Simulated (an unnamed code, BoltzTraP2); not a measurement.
# BaWO4: band edges, effective masses and transport

Wanted: the gap, valleys, effective masses and constant-relaxation-time transport of BaWO4.

Calculated with the unnamed code; DFT PBEsol, scalar-relativistic, plane waves, PAW.

**What experiment says.**

“Optical absorption of divalent metal tungstates: Correlation between the band-gap energy and the cation ionic radius” (2008, arxiv:0807.2115) reports for BaWO4, scheelite, by optical absorption (thin cleaved platelet of Czochralski crystal, 10-30 um thick, 300 K): band gap (direct gap from absorption edge with Urbach fit) 5.26 eV [Room-temperature gap from Urbach-type low-energy absorption tail with excitonic effects …].

### Step 1. The structure

It takes space group I4_1/a (No. 88, tetragonal). Conventional cell: a = 5.667 Å, b = 5.667 Å, c = 12.739 Å, α = 90.00°, β = 90.00°, γ = 90.00°. Nearest to Ba lie 8 O at 2.76 to 2.80 Å. Nearest to W lie 4 O at 1.79 Å. Nearest to O lie 1 W at 1.79 Å and 2 Ba at 2.76 to 2.80 Å. Farther neighbours and most contacts between anions are not listed.

As a file:

```cif
data_structure
_symmetry_space_group_name_H-M 'I4_1/a:1'
_symmetry_Int_Tables_number 88
_cell_length_a 5.6667
_cell_length_b 5.6667
_cell_length_c 12.7385
_cell_angle_alpha 90.000
_cell_angle_beta 90.000
_cell_angle_gamma 90.000
_cell_volume 409.06
loop_
_atom_site_label
_atom_site_type_symbol
_atom_site_symmetry_multiplicity
_atom_site_Wyckoff_symbol
_atom_site_fract_x
_atom_site_fract_y
_atom_site_fract_z
_atom_site_occupancy
Ba1 Ba 4 b 0.50000 0.00000 0.25000 1
W1 W 4 a 0.00000 0.50000 0.25000 1
O1 O 16 f 0.62549 0.73075 0.42140 1
```

### Step 2. A first look on a coarse mesh

A coarse mesh with broad smearing shows cheaply whether there is a gap and how far the cell is from rest. The later settings follow from it.

input.yaml

```yaml
crystal:
  lattice:
    - [-2.833366, 2.833366, 6.369267]
    - [2.833366, -2.833366, 6.369267]
    - [2.833366, 2.833366, -6.369267]
  atoms:
    - { symbol: Ba, position: [0.25, 0.75, 0.5] }
    - { symbol: Ba, position: [0.5, 0.5, 0.0] }
    - { symbol: W, position: [0.75, 0.25, 0.5] }
    - { symbol: W, position: [0.0, 0.0, 0.0] }
    - { symbol: O, position: [0.152145, 0.046892, 0.35624] }
    - { symbol: O, position: [0.690652, 0.795905, 0.64376] }
    - { symbol: O, position: [0.059348, 0.454095, 0.85624] }
    - { symbol: O, position: [0.545905, 0.402145, 0.605253] }
    - { symbol: O, position: [0.204095, 0.847855, 0.894747] }
    - { symbol: O, position: [0.953108, 0.309348, 0.105253] }
    - { symbol: O, position: [0.796892, 0.940652, 0.394747] }
    - { symbol: O, position: [0.597855, 0.203108, 0.14376] }
kpoints:
  mp_grid: { grid: [4, 4, 4] }
hamiltonian:
  xc: pbesol
scf:
  occupations: { method: gaussian, width: 0.05 }
output:
  forces: true
  stress: true
  eigenvalues: true
```

Started as:

```sh
$ dft run input.yaml --threads 4 --pin off --max-ram 10240MiB --backend cpu --events-out ev --progress --plain --runs-dir out
```

Numbers of over 12 decimals in the logs are rounded to 6 here.

What it wrote:

```text
Engine: dft, x86_64-unknown-linux-gnu
Pseudopotentials: kind: paw
Pseudopotential: Ba, paw, valence charge 10, recommended cutoff 420 eV (normal), Ba.paw
Pseudopotential: W, paw, valence charge 14, recommended cutoff 420 eV (normal), W.paw
Pseudopotential: O, paw, valence charge 6, recommended cutoff 420 eV (normal), O.paw
Functional definition: PBEsol
  exchange = pbesol_x
  correlation = pbesol_c
Crystal: 12 atoms, lattice volume = 204.529 Å³
Basis set: ecut = 420 eV, 4045 PW (Γ), exchange–correlation on 108×108×108 points (8 copies of the dense FFT grid, shifted against one another)
Bands: 60, of which v1, the nominal top of the filled ones, is band 48 counted from 1 (47 counted from 0)
Symmetry: 8 space group operations
Space group: I41/a (ITA 88), of the structure as read, at distance tolerance 5.9e-5 Å
k-points: 14 of 64
Non-local potential: Ba, projectors of the file, l = 0: 3, l = 1: 2, l = 2: 2, l = 3: 2
Non-local potential: W, projectors of the file, l = 0: 3, l = 1: 2, l = 2: 2, l = 3: 1
Non-local potential: O, projectors of the file, l = 0: 2, l = 1: 2, l = 2: 1
PAW form: soft (Blöchl's): semilocal exchange-correlation on the pseudo side does not see the compensation charge
PAW frozen core: Ba, regenerated for the run's functional, and the local potential with it (the file was generated under x = pbe(κ = 0.804, μ = 0.219515), c = pbe(β = 0.066725))
PAW frozen core: W, regenerated for the run's functional, and the local potential with it (the file was generated under x = pbe(κ = 0.804, μ = 0.219515), c = pbe(β = 0.066725))
PAW frozen core: O, regenerated for the run's functional, and the local potential with it (the file was generated under x = pbe(κ = 0.804, μ = 0.219515), c = pbe(β = 0.066725))
PAW one-centre angular grid: Ba, 194 points (default); XC on 64 Gauss nodes
PAW one-centre angular grid: W, 590 points (default); XC on 64 Gauss nodes
PAW one-centre angular grid: O, 110 points (default); XC on 64 Gauss nodes
Initial density: superposition of atomic densities (neutral atoms: chi_scale 0, normalization atom), corrected by the library's trained network
Initial wavefunctions: pseudopotential atomic-orbital guess
Functional: x = pbesol(κ = 0.804, μ = 0.123457), c = pbesol(β = 0.046)
SCF iter   1: F=—  HF=-36737.026209 eV  |F-HF|=—  |Δ(HF+E_count)|=         —  Δρ=1.39e-2  dr2=3.58e-1  ethr=1.77e-3  ⟨swp⟩=8.1  Hψ=3855  notcnv=0  defer=4
preconditioner: auto → Resta (q_TF=auto, 2.405 Å⁻¹)  ε∞=4.5  [insulator: Δε(μ)=4.501 eV  Ē_g=12.068 eV  σ=0.050 eV  W_gap=1.00  n_scr=36 (ndim 8)  ℏωp=22.6 eV  f_vac=0.061  D(μ)=0.00/eV (n_scr^D=0)  ε∞_Penn≈4.5]
SCF iter   2: F=—  HF=-36736.961918 eV  |F-HF|=—  |Δ(HF+E_count)|=   6.43e-2  Δρ=5.29e-3  dr2=6.58e-2  ethr=3.73e-4  ⟨swp⟩=2.6  Hψ=1539  notcnv=0  defer=111
SCF iter   3: F=—  HF=-36736.949740 eV  |F-HF|=—  |Δ(HF+E_count)|=   1.22e-2  Δρ=1.03e-3  dr2=2.93e-3  ethr=6.85e-5  ⟨swp⟩=2.0  Hψ=1122  notcnv=0  defer=41
automatic band count: iteration 3 solves 55 bands in place of 60: the levels show a gap, and the empty bands left out lie too high to hold charge; the band table lists the bands solved (type scf.n_extra_bands for more)
SCF iter   4: F=—  HF=-36736.949763 eV  |F-HF|=—  |Δ(HF+E_count)|=   2.28e-5  Δρ=2.74e-4  dr2=1.53e-4  ethr=3.05e-6  ⟨swp⟩=2.0  Hψ=1401  notcnv=0  defer=41
SCF iter   5: F=—  HF=-36736.949858 eV  |F-HF|=—  |Δ(HF+E_count)|=   9.50e-5  Δρ=9.43e-5  dr2=3.09e-5  ethr=1.60e-7  ⟨swp⟩=2.1  Hψ=1377  notcnv=0  defer=41
SCF iter   6: F=—  HF=-36736.949846 eV  |F-HF|=—  |Δ(HF+E_count)|=   1.21e-5  Δρ=2.02e-5  dr2=1.16e-6  ethr=3.22e-8  ⟨swp⟩=2.7  Hψ=1484  notcnv=0  defer=41
SCF iter   7: F=-36736.949848 eV  HF=-36736.949848 eV  |F-HF|=8.77e-8  |Δ(HF+E_count)|=   2.34e-6  Δρ=3.75e-6  dr2=4.31e-8  ethr=1.04e-10  ⟨swp⟩=12.0  Hψ=4108  notcnv=0
SCF 1 converged in 7 iterations: F = -36736.949848 eV  dr2 = 4.31e-8
  greatest PAW one-centre occupation: 1.000 electrons in one spin orbital (limit 2), on the W atom at site 3 (counted from 0), in its partial waves of l = 0
SCF converged after 7 iterations
Free energy (F): -36736.949848 eV
Harris-Foulkes:  -36736.949848 eV  (|F-HF|=8.77e-8)
Internal energy: -36736.949848 eV  (E = F + TS)
E sigma→0 (E₀):  -36736.949848 eV
Fermi energy:    8.018146 eV
--- Per-component energies (eV) ---
  E_band       = -750.730786
  E_kinetic    = 2620.448298
  E_local      = -6729.540267  (includes V_loc(G=0)·N_el)
  E_nonlocal   = 506.809583
  E_hartree    = 2474.610028
  E_xc         = -1441.092980
  E_vxc        = -1487.750782  (∫ρ·V_xc dr)
  E_paw        = -28368.978370  (= ΣΔE_a)
  E_vpaw       = -609.934304  (= ΣTr[D̂ρ^β])
  E_aug_tail   = 0.019370  (compensation charges beyond the density's cutoff)
  E_ewald      = -5800.254264
  E_core_change = 1.028754  (= ΣΔE_core)
  E_smearing   = -0.000000  (= −TS)
  E_closure    = 0.000000  (closes the sum)
  Σ components = -36736.949848   (vs F -36736.949848, Δ=0.00e0)
--- Forces (eV/Å), atoms counted from 1 ---
  atom   1  Ba     0.00000000     0.00000000    -0.00000000
  atom   2  Ba    -0.00000000     0.00000000     0.00000000
  atom   3  W      0.00000000    -0.00000000    -0.00000000
  atom   4  W     -0.00000000    -0.00000000     0.00000000
  atom   5  O     -0.08230028    -0.12449144     0.11298138
  atom   6  O      0.08230028     0.12449144     0.11298138
  atom   7  O     -0.08230028    -0.12449144    -0.11298138
  atom   8  O     -0.12449144     0.08230028     0.11298138
  atom   9  O      0.12449144    -0.08230028    -0.11298138
  atom  10  O     -0.12449144     0.08230028    -0.11298138
  atom  11  O      0.12449144    -0.08230028     0.11298138
  atom  12  O      0.08230028     0.12449144    -0.11298138
  max |Σ_I F_I| component: 1.39e-17 eV/Å
--- Stress (GPa, compression-positive) ---
       -2.760940       0.000000      -0.000000
       -0.000000      -2.760940      -0.000000
        0.000000      -0.000000      -2.753747
  P = ⅓ Tr σ = -2.7585 GPa (-27.585 kbar)
--- Band table (eV; the first three rows and the last of 14) ---
  k-point 0: bands = [... 44 lower, 5.2058, 5.4360, 5.6831, 5.6831, 10.3827, 10.6071, 10.7788, 10.9533, ... 3 higher]
  k-point 1: bands = [... 44 lower, 5.3251, 5.3285, 5.3801, 5.5892, 10.5289, 10.7055, 10.7331, 11.0374, ... 3 higher]
  k-point 2: bands = [... 44 lower, 5.3473, 5.3473, 5.4284, 5.4284, 10.5074, 10.5074, 10.9483, 10.9483, ... 3 higher]
  k-point 13: bands = [... 44 lower, 5.4207, 5.4207, 5.5832, 5.5832, 10.3532, 10.3532, 10.6522, 10.6522, ... 3 higher]
```

Run time: 12 s. Hardware: 4 threads of Intel Xeon at 2.50GHz (Skylake/Cascade Lake), shared host; peak memory 0.76 GiB; 36 s of CPU time.

This step gave:

- free energy: -36736.9498 eV
- pressure: -2.759 GPa
- energy per atom: -3061.4125 eV
- volume per atom: 17.04 Å³/atom
- VBM k: 0, 0, 0
- CBM k: -0.5, -0.5, -0.5
- gap on the ground-state mesh: 4.670 eV
- direct gap on the ground-state mesh: 4.700 eV

Force by atom:

```tsv
atom	x (eV/Å)	y (eV/Å)	z (eV/Å)	size
Ba1	0.000	0.000	0.000	0.000
Ba2	0.000	0.000	0.000	0.000
W3	0.000	0.000	0.000	0.000
W4	0.000	0.000	0.000	0.000
O5	-0.082	-0.124	0.113	0.187
O6	0.082	0.124	0.113	0.187
O7	-0.082	-0.124	-0.113	0.187
O8	-0.124	0.082	0.113	0.187
O9	0.124	-0.082	-0.113	0.187
O10	-0.124	0.082	-0.113	0.187
O11	0.124	-0.082	0.113	0.187
O12	0.082	0.124	-0.113	0.187
```

The cell starts stretched (-2.8 GPa), and the mesh shows a gap of 4.67 eV.

### Step 3. Run at the given cell

The cell keeps its given size, so that the results do not carry the functional's error in volume. The ions relax in it.

Changes to input.yaml since step 2:

```diff
@@ -19,3 +19,3 @@
 kpoints:
-  mp_grid: { grid: [4, 4, 4] }
+  mp_grid: { grid: [6, 6, 6] }
 hamiltonian:
@@ -23,3 +23,3 @@
 scf:
-  occupations: { method: gaussian, width: 0.05 }
+  occupations: { method: gaussian, width: 0.02 }
 output:
@@ -28 +28,6 @@
   eigenvalues: true
+  populations: true
+relax:
+  adjacent_minimum: "off"
+  f_tol: 0.001
+  max_steps: 60
```

What it wrote:

```text
[...]
Crystal: 12 atoms, lattice volume = 204.529 Å³
Basis set: ecut = 420 eV, 4045 PW (Γ), exchange–correlation on 108×108×108 points (8 copies of the dense FFT grid, shifted against one another)
Bands: 60, of which v1, the nominal top of the filled ones, is band 48 counted from 1 (47 counted from 0)
Symmetry: 8 space group operations
[...]
k-points: 36 of 216
[...]
SCF iter   1: F=—  HF=-36737.026210 eV  |F-HF|=—  |Δ(HF+E_count)|=         —  Δρ=1.39e-2  dr2=3.58e-1  ethr=1.77e-3  ⟨swp⟩=7.1  Hψ=9618  notcnv=0  defer=3
[...]
SCF iter   7: F=-36736.949831 eV  HF=-36736.949831 eV  |F-HF|=8.72e-8  |Δ(HF+E_count)|=   2.28e-6  Δρ=3.65e-6  dr2=4.07e-8  ethr=1.04e-10  ⟨swp⟩=12.0  Hψ=12721  notcnv=0
SCF 1 converged in 7 iterations: F = -36736.949831 eV  dr2 = 4.07e-8
[...]
relax step   1: F+E_penalty+E_count = -36736.94983124 eV  Δ(F+E_penalty+E_count) = +0.000e0 eV  max|allowed force component| = 1.245e-1 eV/Å  Δτ_max = 0.0000 Å  (7 SCF iters, dr2 threshold 1.00e-7 eV, accepted)
[...]
iter 1 solved again at ethr=6.37e-6 eV; its pass at ethr=3.10e-3 eV (dr2=6.11e-3 eV) is discarded
[...]
SCF iter   6: F=-36736.951744 eV  HF=-36736.951744 eV  |F-HF|=1.24e-7  |Δ(HF+E_count)|=   3.63e-6  Δρ=6.48e-6  dr2=1.05e-7  ethr=1.01e-9  ⟨swp⟩=12.9  Hψ=10973  notcnv=0
SCF 2 converged in 6 iterations: F = -36736.951744 eV  dr2 = 1.05e-7
relax step   2: F+E_penalty+E_count = -36736.95174420 eV  Δ(F+E_penalty+E_count) = -1.913e-3 eV  max|allowed force component| = 4.050e-2 eV/Å  Δτ_max = 0.0320 Å  (6 SCF iters, dr2 threshold 9.68e-7 eV, accepted)
SCF iter   1: F=—  HF=-36736.953872 eV  |F-HF|=—  |Δ(HF+E_count)|=         —  Δρ=1.24e-3  dr2=1.71e-3  ethr=2.06e-5  ⟨swp⟩=3.0  Hψ=4439  notcnv=0  defer=283
[...]
SCF iter   6: F=-36736.953645 eV  HF=-36736.953645 eV  |F-HF|=1.95e-8  |Δ(HF+E_count)|=   7.03e-7  Δρ=5.29e-6  dr2=4.20e-8  ethr=1.07e-10  ⟨swp⟩=11.2  Hψ=11893  notcnv=0
SCF 3 converged in 6 iterations: F = -36736.953645 eV  dr2 = 4.20e-8
relax step   3: F+E_penalty+E_count = -36736.95364536 eV  Δ(F+E_penalty+E_count) = -1.901e-3 eV  max|allowed force component| = 7.019e-3 eV/Å  Δτ_max = 0.0172 Å  (6 SCF iters, dr2 threshold 1.03e-7 eV, accepted)
[...]
relax step   4: F+E_penalty+E_count = -36736.95366379 eV  Δ(F+E_penalty+E_count) = -1.843e-5 eV  max|allowed force component| = 1.309e-3 eV/Å  Δτ_max = 0.0013 Å  (6 SCF iters, dr2 threshold 3.08e-9 eV, accepted)
SCF iter   1: F=—  HF=-36736.953666 eV  |F-HF|=—  |Δ(HF+E_count)|=         —  Δρ=1.28e-5  dr2=2.45e-7  ethr=2.49e-9  ⟨swp⟩=2.0  Hψ=4140  notcnv=0
[...]
SCF iter   4: F=-36736.953665 eV  HF=-36736.953665 eV  |F-HF|=3.78e-10  |Δ(HF+E_count)|=   2.76e-9  Δρ=7.42e-7  dr2=6.64e-10  ethr=1.04e-12  ⟨swp⟩=6.1  Hψ=10085  notcnv=0
SCF 5 converged in 4 iterations: F = -36736.953665 eV  dr2 = 6.64e-10
relax step   5: F+E_penalty+E_count = -36736.95366484 eV  Δ(F+E_penalty+E_count) = -1.055e-6 eV  max|allowed force component| = 2.397e-4 eV/Å  Δτ_max = 0.0002 Å  (4 SCF iters, accepted)
SCF converged after 4 iterations
Free energy (F): -36736.953665 eV
[...]
Internal energy: -36736.953665 eV  (E = F + TS)
E sigma→0 (E₀):  -36736.953665 eV
Fermi energy:    8.028958 eV
[...]
--- Forces (eV/Å), atoms counted from 1 ---
  atom   1  Ba     0.00000000     0.00000000     0.00000000
  atom   2  Ba    -0.00000000     0.00000000    -0.00000000
  atom   3  W      0.00000000    -0.00000000    -0.00000000
  atom   4  W     -0.00000000    -0.00000000     0.00000000
  atom   5  O      0.00011665     0.00023967     0.00022939
  atom   6  O     -0.00011665    -0.00023967     0.00022939
  atom   7  O      0.00011665     0.00023967    -0.00022939
  atom   8  O      0.00023967    -0.00011665     0.00022939
  atom   9  O     -0.00023967     0.00011665    -0.00022939
  atom  10  O      0.00023967    -0.00011665    -0.00022939
  atom  11  O     -0.00023967     0.00011665     0.00022939
  atom  12  O     -0.00011665    -0.00023967    -0.00022939
  max |Σ_I F_I| component: 2.60e-18 eV/Å
--- Stress (GPa, compression-positive) ---
       -2.120917       0.000000      -0.000000
       -0.000000      -2.120917      -0.000000
       -0.000000      -0.000000      -2.018787
  P = ⅓ Tr σ = -2.0869 GPa (-20.869 kbar)
--- Band table (eV; the first three rows and the last of 36) ---
  k-point 0: bands = [... 44 lower, 5.2018, 5.4379, 5.6741, 5.6741, 10.4149, 10.6473, 10.7905, 11.0045, ... 8 higher]
  k-point 1: bands = [... 44 lower, 5.2450, 5.4001, 5.5093, 5.6348, 10.5186, 10.7003, 10.8177, 11.0634, ... 8 higher]
  k-point 2: bands = [... 44 lower, 5.3001, 5.3307, 5.4231, 5.5169, 10.5722, 10.6572, 10.8597, 11.0766, ... 8 higher]
  k-point 35: bands = [... 44 lower, 5.4176, 5.4176, 5.5760, 5.5760, 10.3838, 10.3838, 10.6941, 10.6941, ... 8 higher]
--- Relaxed structure (5 steps of the walk, 5 accepted, 0 SCFs on fresh bases) ---
  F+E_penalty+E_count = -36736.95366484 eV   max|allowed force component| = 2.397e-4 eV/Å
  atoms:
    - { symbol: Ba, position: [0.250000, 0.75, 0.5] }
    - { symbol: Ba, position: [0.500000, 0.500000, 2.327819002540956e-19] }
    - { symbol: W, position: [0.75, 0.250000, 0.5] }
    - { symbol: W, position: [0, 1.5607354787654794e-19, 2.3278190025409595e-19] }
    - { symbol: O, position: [0.153149, 0.044963, 0.354723] }
    - { symbol: O, position: [0.690240, 0.798426, 0.645277] }
    - { symbol: O, position: [0.059760, 0.451574, 0.854723] }
    - { symbol: O, position: [0.548426, 0.403149, 0.608186] }
    - { symbol: O, position: [0.201574, 0.846851, 0.891814] }
    - { symbol: O, position: [0.955037, 0.309760, 0.108186] }
    - { symbol: O, position: [0.794963, 0.940240, 0.391814] }
    - { symbol: O, position: [0.596851, 0.205037, 0.145277] }
--- Löwdin populations: 12 sites ---
  site symbol       q [e]
     0     Ba      8.2565
     1     Ba      8.2565
     2      W     12.2696
     3      W     12.2696
     4      O      6.7701
     5      O      6.7701
     6      O      6.7701
     7      O      6.7701
     8      O      6.7701
     9      O      6.7701
    10      O      6.7701
    11      O      6.7701
  spilling = 0.008195 (of n_electrons = 96.000000)
```

It took 95 s on 4 threads; peak memory 0.92 GiB.

Relaxation path:

```tsv
step	energy less that of the first step (eV)	largest force component (eV/Å)
1	0.0000	0.1245
2	-0.0019	0.0405
3	-0.0038	0.0070
4	-0.0038	0.0013
5	-0.0038	0.0002
```

The run keeps the 8 symmetry operations that it works with, so distortions that break them were not tested.

The atoms that moved most (Å):

```tsv
atom	dx	dy	dz	length
O6	0.013	-0.004	0.004	0.014
O11	-0.004	-0.013	0.004	0.014
O9	-0.004	-0.013	-0.004	0.014
O12	0.013	-0.004	-0.004	0.014
O7	-0.013	0.004	-0.004	0.014
O5	-0.013	0.004	0.004	0.014
O8	0.004	0.013	0.004	0.014
O10	0.004	0.013	-0.004	0.014
```

Final coordinates:

```cif
data_structure
_symmetry_space_group_name_H-M 'P 1'
_symmetry_Int_Tables_number 1
_cell_length_a 7.5249
_cell_length_b 7.5249
_cell_length_c 7.5249
_cell_angle_alpha 135.762
_cell_angle_beta 135.762
_cell_angle_gamma 64.349
_cell_volume 204.53
loop_
_atom_site_label
_atom_site_type_symbol
_atom_site_fract_x
_atom_site_fract_y
_atom_site_fract_z
_atom_site_occupancy
Ba1 Ba 0.25000 0.75000 0.50000 1
Ba2 Ba 0.50000 0.50000 0.00000 1
W3 W 0.75000 0.25000 0.50000 1
W4 W 0.00000 0.00000 0.00000 1
O5 O 0.15315 0.04496 0.35472 1
O6 O 0.69024 0.79843 0.64528 1
O7 O 0.05976 0.45157 0.85472 1
O8 O 0.54843 0.40315 0.60819 1
O9 O 0.20157 0.84685 0.89181 1
O10 O 0.95504 0.30976 0.10819 1
O11 O 0.79496 0.94024 0.39181 1
O12 O 0.59685 0.20504 0.14528 1
```

Numbers from this step:

```yaml
free_energy: -36736.9537 eV
pressure: -2.087 GPa
energy_per_atom: -3061.4128 eV
gap_on_the_ground_state_mesh: 4.710 eV
direct_gap_on_the_ground_state_mesh: 4.741 eV
```

The relaxation ends 0.3 meV an atom lower, with a largest force component of 2.4e-4 eV/Å.

(Continued in part 2 of 3.)

[Launcher and loader lines and one remark on files are left out of these logs.]

[Logs are printed without paths, hosts, clocks, repeated set-up lines and the standing remarks that a program may print on its own settings, such as how far it seeks lower states.]

[Hosts, paths, dates, database ids (printed as entryN), source tags and the programs' standing remarks are cut or masked in the printed files.]
